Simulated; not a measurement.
# AlN (P6_3mc): V_N-Pt_Al, q = +3

One charge state (+3) of a complex in AlN (P6_3mc), run in a cell of 72 host atoms with 1 site emptied and Pt put on another atom's site.

Calculated with an electronic-structure code; plane-wave PAW DFT, r2SCAN; relaxation and single points of a defect supercell at fixed charge in a uniform background.

## 1. The starting structure

The cell holds 71 atoms: 35 Al, 35 N and 1 Pt. Its edges and angles: a = 9.320 Å, b = 9.320 Å, c = 9.956 Å, α = 90.0°, β = 90.0°, γ = 120.0°. It derives from AlN (space group P6_3mc). Nearest the centre at fractional (0.667, 0.500, 0.470): Pt57 at 0.94 Å, Al33 at 2.37 Å, N63 at 2.37 Å, Al26 at 2.39 Å, N66 at 2.39 Å, N58 at 2.39 Å, Al34 at 2.39 Å, N59 at 2.92 Å. The cell carries charge +3.

Structure file:

```xyz
71
Lattice="9.3196 0.0000 0.0000 -4.6598 8.0710 0.0000 0.0000 0.0000 9.9565" Properties=species:S:1:pos:R:3 pbc="T T T"
Al    1.5533    0.8968    2.4852
Al    0.0000    1.7936    4.9743
N     1.5533    0.8968    4.3848
N     0.0000    1.7936    1.8957
Al    1.5533    0.8968    7.4634
Al    0.0000    1.7936    9.9525
N     1.5533    0.8968    9.3631
N     0.0000    1.7936    6.8739
Al    0.0000    3.5871    2.4852
Al   -1.5533    4.4839    4.9743
N     0.0000    3.5871    4.3848
N    -1.5533    4.4839    1.8957
Al    0.0000    3.5871    7.4634
Al   -1.5533    4.4839    9.9525
N     0.0000    3.5871    9.3631
N    -1.5533    4.4839    6.8739
Al   -1.5533    6.2774    2.4852
Al   -3.1065    7.1742    4.9743
N    -1.5533    6.2774    4.3848
N    -3.1065    7.1742    1.8957
Al   -1.5533    6.2774    7.4634
Al   -3.1065    7.1742    9.9525
N    -1.5533    6.2774    9.3631
N    -3.1065    7.1742    6.8739
Al    4.6598    0.8968    2.4852
Al    3.1065    1.7936    4.9743
N     4.6598    0.8968    4.3848
N     3.1065    1.7936    1.8957
Al    4.6598    0.8968    7.4634
Al    3.1065    1.7936    9.9525
N     4.6598    0.8968    9.3631
N     3.1065    1.7936    6.8739
Al    3.1065    3.5871    2.4852
Al    1.5533    4.4839    4.9743
N     1.5533    4.4839    1.8957
Al    3.1065    3.5871    7.4634
Al    1.5533    4.4839    9.9525
N     3.1065    3.5871    9.3631
N     1.5533    4.4839    6.8739
Al    1.5533    6.2774    2.4852
Al    0.0000    7.1742    4.9743
N     1.5533    6.2774    4.3848
N     0.0000    7.1742    1.8957
Al    1.5533    6.2774    7.4634
Al    0.0000    7.1742    9.9525
N     1.5533    6.2774    9.3631
N     0.0000    7.1742    6.8739
Al    7.7663    0.8968    2.4852
Al    6.2130    1.7936    4.9743
N     7.7663    0.8968    4.3848
N     6.2130    1.7936    1.8957
Al    7.7663    0.8968    7.4634
Al    6.2130    1.7936    9.9525
N     7.7663    0.8968    9.3631
N     6.2130    1.7936    6.8739
Al    6.2130    3.5871    2.4852
Pt    4.6598    4.4839    4.9743
N     6.2130    3.5871    4.3848
N     4.6598    4.4839    1.8957
Al    6.2130    3.5871    7.4634
Al    4.6598    4.4839    9.9525
N     6.2130    3.5871    9.3631
N     4.6598    4.4839    6.8739
Al    4.6598    6.2774    2.4852
Al    3.1065    7.1742    4.9743
N     4.6598    6.2774    4.3848
N     3.1065    7.1742    1.8957
Al    4.6598    6.2774    7.4634
Al    3.1065    7.1742    9.9525
N     4.6598    6.2774    9.3631
N     3.1065    7.1742    6.8739
```

The host's dielectric constants go in as inputs: (4.49, 4.49, 4.72) for the electrons alone, (8.15, 8.15, 9.65) with the ions, computed on the host (DFPT, PBEsol, on the r2SCAN cell), and a cell off the functional's own equilibrium shifts the ionic part.

The cell's shortest repeat is 9.3 Å.

The run is spin-polarised, with the moment locked to 1 μB.

## 2. Relaxing the atoms, r2SCAN

Random displacements of about 0.05 Å break the site symmetry at the start, so that the relaxation can reach a distorted minimum if there is one. Forces are taken at one point at (¼, ¼, ¼). The cell holds 3 electrons fewer than the neutral one, with a uniform background that keeps it neutral on the whole. The electron count is odd, so at least one spin is unpaired; this run locks the moment at 1 μB.

Input file qp3_M1.relax/input.yaml:

```yaml
crystal:
  lattice:
    - [9.31956554, 9.0e-08, 0.0]
    - [-4.65978284, 8.07098046, 0.0]
    - [0.0, 0.0, 9.95647772]
  atoms:
    - { symbol: Al, position: [0.22222222, 0.11111111, 0.24960167] }
    - { symbol: Al, position: [0.11111111, 0.22222222, 0.49960167] }
    - { symbol: "N", position: [0.22222222, 0.11111111, 0.44039833] }
    - { symbol: "N", position: [0.11111111, 0.22222222, 0.19039833] }
    - { symbol: Al, position: [0.22222222, 0.11111111, 0.74960167] }
    - { symbol: Al, position: [0.11111111, 0.22222222, 0.99960167] }
    - { symbol: "N", position: [0.22222222, 0.11111111, 0.94039833] }
    - { symbol: "N", position: [0.11111111, 0.22222222, 0.69039833] }
    - { symbol: Al, position: [0.22222222, 0.44444444, 0.24960167] }
    - { symbol: Al, position: [0.11111111, 0.55555556, 0.49960167] }
    - { symbol: "N", position: [0.22222222, 0.44444444, 0.44039833] }
    - { symbol: "N", position: [0.11111111, 0.55555556, 0.19039833] }
    - { symbol: Al, position: [0.22222222, 0.44444444, 0.74960167] }
    - { symbol: Al, position: [0.11111111, 0.55555556, 0.99960167] }
    - { symbol: "N", position: [0.22222222, 0.44444444, 0.94039833] }
    - { symbol: "N", position: [0.11111111, 0.55555556, 0.69039833] }
    - { symbol: Al, position: [0.22222222, 0.77777778, 0.24960167] }
    - { symbol: Al, position: [0.11111111, 0.88888889, 0.49960167] }
    - { symbol: "N", position: [0.22222222, 0.77777778, 0.44039833] }
    - { symbol: "N", position: [0.11111111, 0.88888889, 0.19039833] }
    - { symbol: Al, position: [0.22222222, 0.77777778, 0.74960167] }
    - { symbol: Al, position: [0.11111111, 0.88888889, 0.99960167] }
    - { symbol: "N", position: [0.22222222, 0.77777778, 0.94039833] }
    - { symbol: "N", position: [0.11111111, 0.88888889, 0.69039833] }
    - { symbol: Al, position: [0.55555556, 0.11111111, 0.24960167] }
    - { symbol: Al, position: [0.44444444, 0.22222222, 0.49960167] }
    - { symbol: "N", position: [0.55555556, 0.11111111, 0.44039833] }
    - { symbol: "N", position: [0.44444444, 0.22222222, 0.19039833] }
    - { symbol: Al, position: [0.55555556, 0.11111111, 0.74960167] }
    - { symbol: Al, position: [0.44444444, 0.22222222, 0.99960167] }
    - { symbol: "N", position: [0.55555556, 0.11111111, 0.94039833] }
    - { symbol: "N", position: [0.44444444, 0.22222222, 0.69039833] }
    - { symbol: Al, position: [0.55555556, 0.44444444, 0.24960167] }
    - { symbol: Al, position: [0.44444444, 0.55555556, 0.49960167] }
    - { symbol: "N", position: [0.44444444, 0.55555556, 0.19039833] }
    - { symbol: Al, position: [0.55555556, 0.44444444, 0.74960167] }
    - { symbol: Al, position: [0.44444444, 0.55555556, 0.99960167] }
    - { symbol: "N", position: [0.55555556, 0.44444444, 0.94039833] }
    - { symbol: "N", position: [0.44444444, 0.55555556, 0.69039833] }
    - { symbol: Al, position: [0.55555556, 0.77777778, 0.24960167] }
    - { symbol: Al, position: [0.44444444, 0.88888889, 0.49960167] }
    - { symbol: "N", position: [0.55555556, 0.77777778, 0.44039833] }
    - { symbol: "N", position: [0.44444444, 0.88888889, 0.19039833] }
    - { symbol: Al, position: [0.55555556, 0.77777778, 0.74960167] }
    - { symbol: Al, position: [0.44444444, 0.88888889, 0.99960167] }
    - { symbol: "N", position: [0.55555556, 0.77777778, 0.94039833] }
    - { symbol: "N", position: [0.44444444, 0.88888889, 0.69039833] }
    - { symbol: Al, position: [0.88888889, 0.11111111, 0.24960167] }
    - { symbol: Al, position: [0.77777778, 0.22222222, 0.49960167] }
    - { symbol: "N", position: [0.88888889, 0.11111111, 0.44039833] }
    - { symbol: "N", position: [0.77777778, 0.22222222, 0.19039833] }
    - { symbol: Al, position: [0.88888889, 0.11111111, 0.74960167] }
    - { symbol: Al, position: [0.77777778, 0.22222222, 0.99960167] }
    - { symbol: "N", position: [0.88888889, 0.11111111, 0.94039833] }
    - { symbol: "N", position: [0.77777778, 0.22222222, 0.69039833] }
    - { symbol: Al, position: [0.88888889, 0.44444444, 0.24960167] }
    - { symbol: Pt, position: [0.77777778, 0.55555556, 0.49960167] }
    - { symbol: "N", position: [0.88888889, 0.44444444, 0.44039833] }
    - { symbol: "N", position: [0.77777778, 0.55555556, 0.19039833] }
    - { symbol: Al, position: [0.88888889, 0.44444444, 0.74960167] }
    - { symbol: Al, position: [0.77777778, 0.55555556, 0.99960167] }
    - { symbol: "N", position: [0.88888889, 0.44444444, 0.94039833] }
    - { symbol: "N", position: [0.77777778, 0.55555556, 0.69039833] }
    - { symbol: Al, position: [0.88888889, 0.77777778, 0.24960167] }
    - { symbol: Al, position: [0.77777778, 0.88888889, 0.49960167] }
    - { symbol: "N", position: [0.88888889, 0.77777778, 0.44039833] }
    - { symbol: "N", position: [0.77777778, 0.88888889, 0.19039833] }
    - { symbol: Al, position: [0.88888889, 0.77777778, 0.74960167] }
    - { symbol: Al, position: [0.77777778, 0.88888889, 0.99960167] }
    - { symbol: "N", position: [0.88888889, 0.77777778, 0.94039833] }
    - { symbol: "N", position: [0.77777778, 0.88888889, 0.69039833] }
  host:
    repeats: [3, 3, 2]
    atoms:
      - { symbol: Al, position: [0.66666667, 0.33333333, 0.49920333] }
      - { symbol: Al, position: [0.33333333, 0.66666667, 0.99920333] }
      - { symbol: "N", position: [0.66666667, 0.33333333, 0.88079667] }
      - { symbol: "N", position: [0.33333333, 0.66666667, 0.38079667] }
total_charge: 3
basis:
  ecutwfc: 500
  xc_grid: 2
hamiltonian:
  xc: r2scan
  pseudopotentials: { kind: paw, paw: { folder: soft_1 } }
kpoints:
  mp_grid: { grid: [1, 1, 1], shift: [0.25, 0.25, 0.25] }
magnetization:
  spin_polarized: true
  initial_magnetization: 1
  spin_locking: { lock_magnetization: hard }
scf:
  occupations: { method: fixed }
  max_iter: 60
output:
  forces: true
  charged_corrections:
    epsilon: [4.49, 4.49, 4.72]
    static_epsilon: [8.15, 8.15, 9.65]
    defect_position: [0.666667, 0.5, 0.47]
relax:
  f_tol: 0.02
  max_steps: 80
  random_displacement: { amplitude: 0.05, seed: 6486 }
checkpoint:
  write: "../qp3_M1.relax.run"
  compress: false
  write_wavefunctions: true
  write_every: 100000
```

The run is started by

```console
$ dft run input.yaml --threads 4 --pin off --max-ram 15073MiB --backend cpu --events-out ev --progress --plain --runs-dir out
```

Numbers of over 12 decimals in the logs are rounded to 6 here.

What it wrote:

```text
[... repeated set-up lines and file paths are left out, and long positions are rounded to six places ...]
Warning: This run holds its total moment fixed (magnetization.spin_locking.lock_magnetization: hard) and mixes its density by anderson or broyden (scf.mixing.algorithm, typed or taken by auto). [...]
Engine: dft, aarch64-unknown-linux-gnu
Pseudopotentials: kind: paw
Pseudopotential: Al, paw, valence charge 3, recommended cutoff 500 eV (meta_gga), soft_1/Al.paw
Pseudopotential: N, paw, valence charge 5, recommended cutoff 500 eV (meta_gga), soft_1/N.paw
Pseudopotential: Pt, paw, valence charge 18, recommended cutoff 500 eV (meta_gga), soft_1/Pt.paw
Functional definition: r2SCAN
  parameter k0 = 0.174
  parameter k1 = 0.065
  parameter a1 = 4.9479
  exchange = r2scan_x(k0 = k0, k1 = k1, a1 = a1)
  correlation = r2scan_c
Crystal: 71 atoms, lattice volume = 748.907 Å³
Basis set: ecut = 500 eV, 18913 PW (Γ), exchange–correlation on 144×144×150 points (8 copies of the dense FFT grid, shifted against one another)
Bands: 219, of which v1, the nominal top of the filled ones, is band 148 counted from 1 (147 counted from 0)
Symmetry: 1 space group operations
k-points: 1
Non-local potential: Al, projectors of the file, l = 0: 2, l = 1: 2, l = 2: 1
Non-local potential: N, projectors of the file, l = 0: 2, l = 1: 2, l = 2: 1
Non-local potential: Pt, projectors of the file, l = 0: 3, l = 1: 2, l = 2: 2, l = 3: 1
PAW form: soft (Blöchl's): semilocal exchange-correlation on the pseudo side does not see the compensation charge
PAW frozen core: Al, regenerated for the run's functional (the file was generated under x = pbe(κ = 0.804, μ = 0.219515), c = pbe(β = 0.066725))
PAW frozen core: N, regenerated for the run's functional (the file was generated under x = pbe(κ = 0.804, μ = 0.219515), c = pbe(β = 0.066725))
PAW frozen core: Pt, regenerated for the run's functional (the file was generated under x = pbe(κ = 0.804, μ = 0.219515), c = pbe(β = 0.066725))
PAW one-centre angular grid: Al, 302 points (default); XC on 160 Gauss nodes
PAW one-centre angular grid: N, 302 points (default); XC on 160 Gauss nodes
PAW one-centre angular grid: Pt, 590 points (default); XC on 160 Gauss nodes
Initial density: superposition of atomic densities (chi_scale 0.1, normalization cell, long waves kept (reshape's long-wave potential 0.20 eV rms))
Starting moments: Σ|m| = 1 μB on 71 of 71 sites
Initial wavefunctions: pseudopotential atomic-orbital guess
Functional: x = r2scan, c = r2scan; τ floored in thin density (d = 2e-4 eV/Å³)
SCF iter   1: F=—  HF=-45097.373963 eV  |F-HF|=—  |Δ(HF+E_count)|=         —  Δρ=7.34e-2 (↑7.22e-2 ↓7.34e-2)  dr2=2.02e2  dr2_τ=5.22e0  dr2_m=9.13e-2  M=1.000 μB ∫|m|=1.010 μB  β_m=1.20  ethr=3.10e-3  ⟨swp⟩=5.0  Hψ=1364  notcnv=0  defer=138
preconditioner: auto → Resta (q_TF=auto, 2.336 Å⁻¹)  ε∞=3.3  [insulator: Δε(μ)=0.174 eV  Ē_g=15.013 eV  n_scr=162 (ndim 8)  ℏωp=23.0 eV  f_vac=0.000  ε∞_Penn≈3.3]
spin=Collinear: Resta preconditioning applied to the charge; magnetization (m = ρ↑ − ρ↓) channel mixes plain (no charge-response kernel on spin).
SCF iter   2: F=—  HF=-45056.413980 eV  |F-HF|=—  |Δ(HF+E_count)|=    4.10e1  Δρ=3.65e-2 (↑3.65e-2 ↓3.61e-2)  dr2=5.01e1  dr2_τ=5.92e-1  dr2_m=5.49e-2  M=1.000 μB ∫|m|=1.093 μB  β_m=1.20  ethr=3.10e-3  ⟨swp⟩=3.0  Hψ=753  notcnv=0  defer=139  κ⁻¹=1.0e0(r=1)
SCF iter   3: F=—  HF=-45050.586297 eV  |F-HF|=—  |Δ(HF+E_count)|=    5.83e0  Δρ=1.85e-2 (↑1.83e-2 ↓1.85e-2)  dr2=7.26e0  dr2_τ=8.97e-2  dr2_m=1.22e-2  M=1.000 μB ∫|m|=1.145 μB  β_m=1.20  ethr=3.10e-3  ⟨swp⟩=2.5  Hψ=746  notcnv=0  defer=138  κ⁻¹=8.7e-2(r=2)
SCF iter   4: F=—  HF=-45051.244482 eV  |F-HF|=—  |Δ(HF+E_count)|=   6.58e-1  Δρ=1.27e-2 (↑1.27e-2 ↓1.22e-2)  dr2=2.51e0  dr2_τ=3.69e-2  dr2_m=2.89e-2  M=1.000 μB ∫|m|=1.144 μB  β_m=1.20  ethr=2.46e-3  ⟨swp⟩=2.5  Hψ=493  notcnv=0  defer=138  κ⁻¹=1.1e-2(r=3)
SCF iter   5: F=—  HF=-45051.472645 eV  |F-HF|=—  |Δ(HF+E_count)|=   2.28e-1  Δρ=7.45e-3 (↑7.45e-3 ↓6.80e-3)  dr2=9.62e-1  dr2_τ=1.22e-2  dr2_m=1.01e-2  M=1.000 μB ∫|m|=1.143 μB  β_m=1.20  ethr=8.51e-4  ⟨swp⟩=2.5  Hψ=525  notcnv=0  defer=139  κ⁻¹=2.8e-3(r=4)
SCF iter   6: F=—  HF=-45051.453358 eV  |F-HF|=—  |Δ(HF+E_count)|=   1.93e-2  Δρ=2.84e-3 (↑2.01e-3 ↓2.84e-3)  dr2=1.09e-1  dr2_τ=3.71e-3  dr2_m=1.02e-2  M=1.000 μB ∫|m|=1.233 μB  β_m=1.20  ethr=3.26e-4  ⟨swp⟩=3.0  Hψ=757  notcnv=0  defer=139  κ⁻¹=7.4e-4(r=5)
SCF iter   7: F=—  HF=-45051.505164 eV  |F-HF|=—  |Δ(HF+E_count)|=   5.18e-2  Δρ=1.19e-3 (↑9.60e-4 ↓1.19e-3)  dr2=2.21e-2  dr2_τ=4.36e-4  dr2_m=1.04e-3  M=1.000 μB ∫|m|=1.175 μB  β_m=1.20  ethr=3.70e-5  ⟨swp⟩=3.0  Hψ=609  notcnv=0  defer=139  κ⁻¹=3.1e-4(r=6)
SCF iter   8: F=—  HF=-45051.516245 eV  |F-HF|=—  |Δ(HF+E_count)|=   1.11e-2  Δρ=5.54e-4 (↑5.54e-4 ↓5.46e-4)  dr2=5.55e-3  dr2_τ=9.55e-5  dr2_m=2.65e-4  M=1.000 μB ∫|m|=1.157 μB  β_m=1.20  ethr=7.49e-6  ⟨swp⟩=3.0  Hψ=609  notcnv=0  defer=139  κ⁻¹=4.3e-5(r=7)
SCF iter   9: F=—  HF=-45051.517851 eV  |F-HF|=—  |Δ(HF+E_count)|=   1.61e-3  Δρ=3.56e-4 (↑3.56e-4 ↓2.96e-4)  dr2=1.95e-3  dr2_τ=2.45e-5  dr2_m=4.23e-5  M=1.000 μB ∫|m|=1.153 μB  β_m=1.20  ethr=1.88e-6  ⟨swp⟩=2.0  Hψ=737  notcnv=0  defer=139  κ⁻¹=4.7e-6(r=8)
[...]
relax step   8: F+E_penalty+E_count = -45055.36367061 eV  Δ(F+E_penalty+E_count) = +3.260e-4 eV  max|allowed force component| = 3.242e-2 eV/Å  Δτ_max = 0.0047 Å  (8 SCF iters, rejected (line search))
[...]
relax step   9: F+E_penalty+E_count = -45055.36429524 eV  Δ(F+E_penalty+E_count) = -2.987e-4 eV  max|allowed force component| = 3.071e-3 eV/Å  Δτ_max = 0.0022 Å  (8 SCF iters, accepted)
NSCF: frozen V_eff on 1 k-points
the band table was solved once a step of the walk had ended and its energy, with any forces and stress, was formed, with the checks that follow a solve (2397 applications of the Hamiltonian). They found nothing against the state; [...]
iter 1 solved again at ethr=3.87e-12 eV; its pass at ethr=3.10e-3 eV (dr2=1.14e-8 eV) is discarded
SCF iter   1: F=—  HF=-45055.364295 eV  |F-HF|=—  |Δ(HF+E_count)|=         —  Δρ=8.50e-7 (↑8.29e-7 ↓8.50e-7)  dr2=1.14e-8  dr2_τ=1.88e-10  dr2_m=1.94e-10  M=1.000 μB ∫|m|=1.154 μB  β_m=1.20  ethr=3.87e-12  ⟨swp⟩=1.0  Hψ=1216  notcnv=0
SCF iter   2: F=-45055.364295 eV  HF=-45055.364295 eV  |F-HF|=6.37e-9  |Δ(HF+E_count)|=   5.30e-9  Δρ=6.16e-7 (↑6.09e-7 ↓6.16e-7)  dr2=6.30e-9  dr2_τ=7.92e-11  dr2_m=2.55e-11  M=1.000 μB ∫|m|=1.154 μB  ethr=3.86e-12  ⟨swp⟩=2.0  Hψ=741  notcnv=0
SCF 10 converged in 2 iterations: F = -45055.364295 eV  dr2 = 6.30e-9
NSCF: frozen V_eff on 1 k-points
the band table was solved once a step of the walk had ended and its energy, with any forces and stress, was formed, with the checks that follow a solve (1516 applications of the Hamiltonian). They found nothing against the state; [...]
SCF converged after 2 iterations
Stability not checked: this state was not tested for a lower state beside it, because the mixer in use, unlike msr1, does not test its closes by its own steps (another_mixer; see scf.mixing.algorithm and scf.lower_state_search)
Magnetization: 1.0000 μB (148.0000 up, 147.0000 down)
Absolute magnetization: 1.1631 μB (∫|ρ↑−ρ↓|, with the PAW one-centre terms)
Spin contamination: 0.0097 ħ² per cell (⟨S²⟩ above its minimum at these occupations)
Per-site moments (μB) at R_I (Å): [(1.0818496377835533e-5, 0.771485), (-9.492966676210316e-5, 0.776661), (0.00230733, 0.753473), [... 68 left out ...]
Free energy (F): -45055.364295 eV
Harris-Foulkes:  -45055.364295 eV  (|F-HF|=6.37e-9)
Internal energy: -45055.364295 eV  (E = F + TS)
E sigma→0 (E₀):  -45055.364295 eV
Fermi energy:    7.762051 (↑ 7.762051, ↓ 7.072134) eV
--- Per-component energies (eV) ---
  E_band       = 6.136202
  E_kinetic    = 6073.157890
  E_local      = -10721.161899  (includes V_loc(G=0)·N_el)
  E_nonlocal   = 1729.596211
  E_hartree    = 4129.041837
  E_xc         = -3559.737839
  E_vxc        = -4382.655789  (∫ρ·V_xc dr)
  E_paw        = -30680.923247  (= ΣΔE_a)
  E_vpaw       = -1188.835269  (= ΣTr[D̂ρ^β])
  E_aug_tail   = 0.001155  (compensation charges beyond the density's cutoff)
  E_vtau       = 237.950121  (kinetic-family band-sum trace: ∫τ·v_τ [+ j·A + Jᵃ·Aᵃ] dr)
  E_ewald      = -12021.968235
  E_core_change = -3.370168  (= ΣΔE_core)
  E_smearing   = -0.000000  (= −TS)
  E_closure    = -0.000000  (closes the sum)
  E_deformation_potential = 52.036365  (in the stress; not in F)
  Σ components = -45055.364295   (vs F -45055.364295, Δ=0.00e0)
--- Forces (eV/Å), atoms counted from 1 ---
  atom   1  Al    -0.00121329     0.00130504    -0.00003251
  atom   2  Al     0.00007859     0.00049484    -0.00015410
  [... 23 atoms left out ...]
  atom  26  Al     0.00018162     0.00014710    -0.00040468
  [... 6 atoms left out ...]
  atom  33  Al    -0.00060416    -0.00014764     0.00114131
  atom  34  Al    -0.00105856    -0.00108680    -0.00110041
  [... 1 atom left out ...]
  atom  36  Al    -0.00009046    -0.00133585    -0.00042414
  [... 20 atoms left out ...]
  atom  57  Pt    -0.00145257     0.00183962    -0.00297275
  atom  58  N      0.00043477    -0.00147313     0.00049674
  atom  59  N     -0.00123072    -0.00150745     0.00017411
  [... 3 atoms left out ...]
  atom  63  N      0.00019393     0.00027371     0.00120019
  atom  64  Al    -0.00226649     0.00166340     0.00024847
  [... 1 atom left out ...]
  atom  66  N     -0.00251474    -0.00094710     0.00221187
  [... 5 atoms left out ...]
  max |Σ_I F_I| component: 4.31e-3 eV/Å
--- Charged-cell corrections in eV (Makov–Payne, q = +3.000 e, ε = [8.150, 8.150, 9.650]) ---
  F (periodic)     = -45055.364295  (uncorrected; the corrections below are reported, never added to it)
  E_corr1          = +2.364997  (monopole, q²α_M/2ε̄L, of the cell on which ε is isotropic)
  F Makov-Payne    = -45052.999298  (F + E_corr1; no measured alignment; for a localised charge, not one spread in a band: unchecked)
  no potential alignment in this run, which stands beside a crystal: run the host's input off dft write-host-input, and read the two finished runs by dft place-levels (neither reads a slab, a wire or a sheet, whose cell leaves a vacuum)
--- Band table (eV) ---
  k-point 0 ↑: bands = ["-93.4797", "-47.2621", "-47.1730", "-46.6735", [... 211 left out ...] "17.9583", "18.0004", "18.0420", "18.0987"]
  k-point 0 ↓: bands = ["-93.2085", "-46.8898", "-46.8359", "-46.4046", [... 211 left out ...] "17.9766", "18.0187", "18.0570", "18.1225"]
--- Relaxed structure (9 steps of the walk, 8 accepted, 0 SCFs on fresh bases) ---
  F+E_penalty+E_count = -45055.36429524 eV   max|allowed force component| = 3.071e-3 eV/Å
  atoms:
    - { symbol: Al, position: [0.222401, 0.112511, 0.248833] }
    - { symbol: Al, position: [0.111228, 0.223000, 0.501350] }
    [... 23 atoms left out ...]
    - { symbol: Al, position: [0.432625, 0.192370, 0.511094] }
    [... 6 atoms left out ...]
    - { symbol: Al, position: [0.555987, 0.445090, 0.200173] }
    - { symbol: Al, position: [0.433367, 0.574377, 0.510833] }
    [... 1 atom left out ...]
    - { symbol: Al, position: [0.554363, 0.444290, 0.753555] }
    [... 20 atoms left out ...]
    - { symbol: Pt, position: [0.775653, 0.555989, 0.485487] }
    - { symbol: N, position: [0.890794, 0.430296, 0.437697] }
    - { symbol: N, position: [0.782556, 0.558396, 0.198088] }
    [... 3 atoms left out ...]
    - { symbol: N, position: [0.778440, 0.556196, 0.689108] }
    - { symbol: Al, position: [0.891009, 0.785966, 0.244695] }
    [... 1 atom left out ...]
    - { symbol: N, position: [0.890535, 0.795648, 0.437174] }
    [... 5 atoms left out ...]
```

The job ended after 4 min (4 threads of Arm Neoverse V2, shared host; peak memory 2.7 GiB; 16 min of CPU time).

(Part 1 of 2 ends here.)

[Logs are printed without paths, hosts, clocks, repeated set-up lines and the standing remarks that a program may print on its own settings, such as how far it seeks lower states.]

[Hosts, paths, dates, database ids (printed as entryN), source tags and the programs' standing remarks are cut or masked in the printed files.]

[A defect's name tells the site on which it was built; relaxed atoms can leave that site.]

[For some hosts the program warned that the k-mesh of the response run may be too coarse for force constants and the static dielectric constant; such warnings are not shown here.]
